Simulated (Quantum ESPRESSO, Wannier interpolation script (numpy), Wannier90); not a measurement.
# Ag: Hall response under strain, part 2 of 2

Aim: follow the Hall conductivities of Ag as the cell is strained.

Quantum ESPRESSO and Wannier90; PBE, plane waves, spinors with spin–orbit coupling; Wannier interpolation.

So far. Step 2 (SCF on spinors, Quantum ESPRESSO): The run, held to time reversal, converged; its Fermi energy lies at 17.76 eV on this program's zero.

### 7. Self-consistent run, Quantum ESPRESSO

Level of this step: PBE plane-wave DFT on spinors with spin-orbit coupling, PseudoDojo norm-conserving fully relativistic potentials (Quantum ESPRESSO).

The cell is changed (volume strain -0.060, counted from the unstrained cell), and the chain is run anew.

The cell differs from the one that the last finished run ended in (a 2.889 → 2.830 Å, b 2.889 → 2.830 Å, c 2.889 → 2.830 Å).

The input, scf.in:

```
&control
  calculation = 'scf', prefix = 'w', outdir = './tmp', pseudo_dir = './pseudo'
/
&system
  ibrav = 0, nat = 1, ntyp = 1
  ecutwfc = 70
  occupations = 'smearing', smearing = 'fd', degauss = 0.003675
  nbnd = 29
  noncolin = .true., lspinorb = .true.
/
&electrons
  conv_thr = 1e-09, mixing_beta = 0.4, mixing_mode = 'plain', electron_maxstep = 100
/
CELL_PARAMETERS angstrom
 0.00000000 2.00104952 2.00104952
 2.00104952 0.00000000 2.00104952
 2.00104952 2.00104952 0.00000000
ATOMIC_SPECIES
 Ag 1.0 Ag.upf
ATOMIC_POSITIONS crystal
 Ag 0.00000000 0.00000000 0.00000000
K_POINTS automatic
 9 9 9 0 0 0
```

Command:

```bash
$ OMP_NUM_THREADS=1 mpirun -n 4 pw.x -nk 4 -in scf.in > scf.out
```

Log:

```text
[excerpt: banner, timings and solver notes left out]
[banner, memory and clock lines left out]
     bravais-lattice index     =            0
     lattice parameter (alat)  =       5.3478  a.u.
     unit-cell volume          =     108.1434 (a.u.)^3
     number of atoms/cell      =            1
     number of atomic types    =            1
     number of electrons       =        19.00
     number of Kohn-Sham states=           29
[...]
The total energy is F=E-TS. E is the sum of the following terms:
     one-electron contribution =    -113.01737072 Ry
     hartree contribution      =      68.23943998 Ry
     xc contribution           =     -46.37477207 Ry
     ewald contribution        =    -218.85011457 Ry
     convergence has been achieved in  11 iterations
     XML data file, charge density, pseudopotentials, collected wavefunctions
                                        0.00s GPU  (     348 calls)
                                        0.00s GPU  (     348 calls)
[key lines of the parts left out:]
!    total energy              =    -310.00287668 Ry
the Fermi energy is    19.1696 ev
```

The job ended after 11 s (4 MPI ranks of Arm Neoverse V1, shared host; 46 s of CPU time).

This step gave:

* Fermi energy: 19.17 eV

The run, held to time reversal, converged; its Fermi energy lies at 19.17 eV on this program's zero.

### 8. Wannier90

Wannier90 is run for this member, with no localisation steps.

The input, w.win:

```
num_wann = 18
num_bands = 38
exclude_bands = 1-8
dis_win_max = 54.72
dis_froz_max = 22.17
dis_num_iter = 100
dis_conv_tol = 1e-7
dis_mix_ratio = 0.8
num_iter = 0
conv_tol = 1e-6
conv_window = 4
num_print_cycles = 50
guiding_centres = true
spinors = true
spn_formatted = true
write_u_matrices = true
begin projections
f=0.000000,0.000000,0.000000:s;p;d
end projections
begin unit_cell_cart
ang
 0.00000000 2.00104952 2.00104952
 2.00104952 0.00000000 2.00104952
 2.00104952 2.00104952 0.00000000
end unit_cell_cart
begin atoms_frac
Ag 0.00000000 0.00000000 0.00000000
end atoms_frac
mp_grid = 6 6 6
begin kpoints
 0.0000000000 0.0000000000 0.0000000000
 0.0000000000 0.0000000000 0.1666666667
 0.0000000000 0.0000000000 0.3333333333
 ... (the rest of the uniform mesh)
end kpoints
```

Command:

```bash
$ OMP_NUM_THREADS=1 mpirun -n 4 wannier90.x w > wannier90.out
```

Log:

```text
[excerpt: banners, tables of k-points and intermediate centres left out]
                                    SYSTEM
                                    ------
                              Lattice Vectors (Ang)
                    a_1     0.000000   2.001050   2.001050
                    a_2     2.001050   0.000000   2.001050
                    a_3     2.001050   2.001050   0.000000
                   Unit Cell Volume:      16.02520  (Ang^3)
                        Reciprocal-Space Vectors (Ang^-1)
                    b_1    -1.569972   1.569972   1.569972
[...]
 All done: wannier90 exiting
```

Hardware: 4 MPI ranks.

This step gave:

```yaml
gauge_invariant_spread: 13.64 Å²
diagonal_spread: 5.09e-4 Å²
off_diagonal_spread: 10.53 Å²
total_spread: 24.18 Å²
```

Interpolated by postw90 (geninterp) along a path through the zone, the model misses the run's bands near the Fermi energy by 77 meV r.m.s. (187 meV at most).

### 9. Interpolation on dense meshes

The same sums are made on Wannier90's model.

The input, berry.in:

```
seed = w
model = wannier90
reduce_mesh = true
fermi_energy = 19.16963
temperature = 300
threads = 4
electrons = 11
meshes = 42 42 42  90 90 90  138 138 138
outer_window = 10.46 54.72
frozen_window = 10.46 22.17
broadening = 0.2
```

Command:

```bash
$ python berry.py berry.in
```

Log:

```text
Wannier interpolation of Berry-phase quantities

 bands 38, functions 18, k-points 216 (6 6 6), neighbours 8
 states in the outer window: 26 to 34; frozen: 10 to 12
 subspace: Omega_I = 13.6427 A^2 [...]; least singular value of the projections 2.10e-01; [...]; share on the trial orbitals 0.9905
 total spread 24.1779 A^2
   n      centre (A)                     spread (A^2)
   1    0.0000    0.0000    0.0000     2.0577
   2    0.0000    0.0000    0.0000     2.0577
   3    0.0000    0.0000    0.0000     2.2474
   4    0.0000    0.0000    0.0000     2.2474
   5    0.0000    0.0000    0.0000     2.2473
   6    0.0000    0.0000    0.0000     2.2473
[...]
sums are averaged over 96 operations of the point group (48 with time reversal)
 Fermi level of the model for 11 electrons at 300 K: 18.9743 eV (-195 meV from the typed one)
 model ready after 4 s

 anomalous Hall conductivity at the Fermi level (S/cm)
   mesh            T = 0: yz          zx          xy    |  T: yz          zx          xy       seconds   points summed
   42   42   42          0.0         0.0         0.0  |         0.0         0.0         0.0      10.9     74088
   90   90   90          0.0         0.0         0.0  |         0.0         0.0         0.0       3.9     25920
  138  138  138          0.0         0.0         0.0  |         0.0         0.0         0.0      11.3     78624
 mesh 42 42 42: spin Hall z:xy x:yz y:zx      59.2      59.2      59.2; orbital    -551.0    -551.0    -551.0; Nernst   0.000   0.000   0.000
 mesh 90 90 90: spin Hall z:xy x:yz y:zx      59.2      59.2      59.2; orbital    -550.4    -550.4    -550.4; Nernst   0.000   0.000   0.000
 mesh 138 138 138: spin Hall z:xy x:yz y:zx      59.2      59.2      59.2; orbital    -550.5    -550.5    -550.5; Nernst   0.000   0.000   0.000
 largest part removed by the averaging on the shifted mesh 42 42 42 (noise of model and mesh): ahc 0, shc 0, ohc 0

 at the Fermi level, T = 300 K: states below 11.000, density of states 0.249 /eV a cell
[...]
plasma energies xx yy zz (eV):    9.310    9.310    9.310
[...]
spin Hall conductivity ((hbar/e) S/cm); rows current, columns field
   x         0.0        0.0        0.0
             0.0        0.0       59.2
             0.0      -59.2        0.0
   y         0.0        0.0      -59.2
             0.0        0.0        0.0
            59.2        0.0        0.0
   z         0.0       59.2        0.0
           -59.2        0.0        0.0
             0.0        0.0        0.0
 orbital (atom-centred) Hall conductivity ((hbar/e) S/cm); rows current, columns field
   x         0.0        0.0        0.0
             0.0        0.0     -550.5
             0.0      550.5        0.0
   y         0.0        0.0      550.5
             0.0        0.0        0.0
          -550.5        0.0        0.0
   z         0.0     -550.5        0.0
           550.5        0.0        0.0
             0.0        0.0        0.0
[...]
done after 30 s
```

Wall time 30 s (4 threads); peak memory 0.26 GiB; 1.9 min of CPU time.

The model misses the run's bands near the Fermi energy by more than 50 meV r.m.s. or 400 meV, so its sums are not taken as properties.

This step gave:

```yaml
least_singular_value_of_the_projections: 0.2101
miss_along_the_path_near_the_fermi_energy_r_m_s: 0.0768 eV
miss_along_the_path_near_the_fermi_energy_largest: 0.1874 eV
```

### 10. Results

- comparison: none obtained

In words: Fewer than two runs gave values that stand (unstrained: the model missed its limits, volume strain -0.060: the model missed its limits, volume strain -0.030: the model missed its limits, volume strain +0.030: the model missed its limits and volume strain +0.060: the model missed its limits), so the series gives no comparison.

[Logs and program files are shortened in this print: banners, set-up blocks, solver, clock and traceback lines can be left out without a mark of their own.]

[Logs are printed without paths, hosts, clocks, repeated set-up lines and the standing remarks that a program may print on its own settings, such as how far it seeks lower states.]

[Hosts, paths, dates, database ids (printed as entryN), source tags and the programs' standing remarks are cut or masked in the printed files.]

[Where a cell is said to come from a database of computed structures, the database is the Materials Project.]

[Lattice constants of own cells that a recipe calls measured were typed without a cited source.]

[This study's Quantum ESPRESSO runs used version 7.5.]
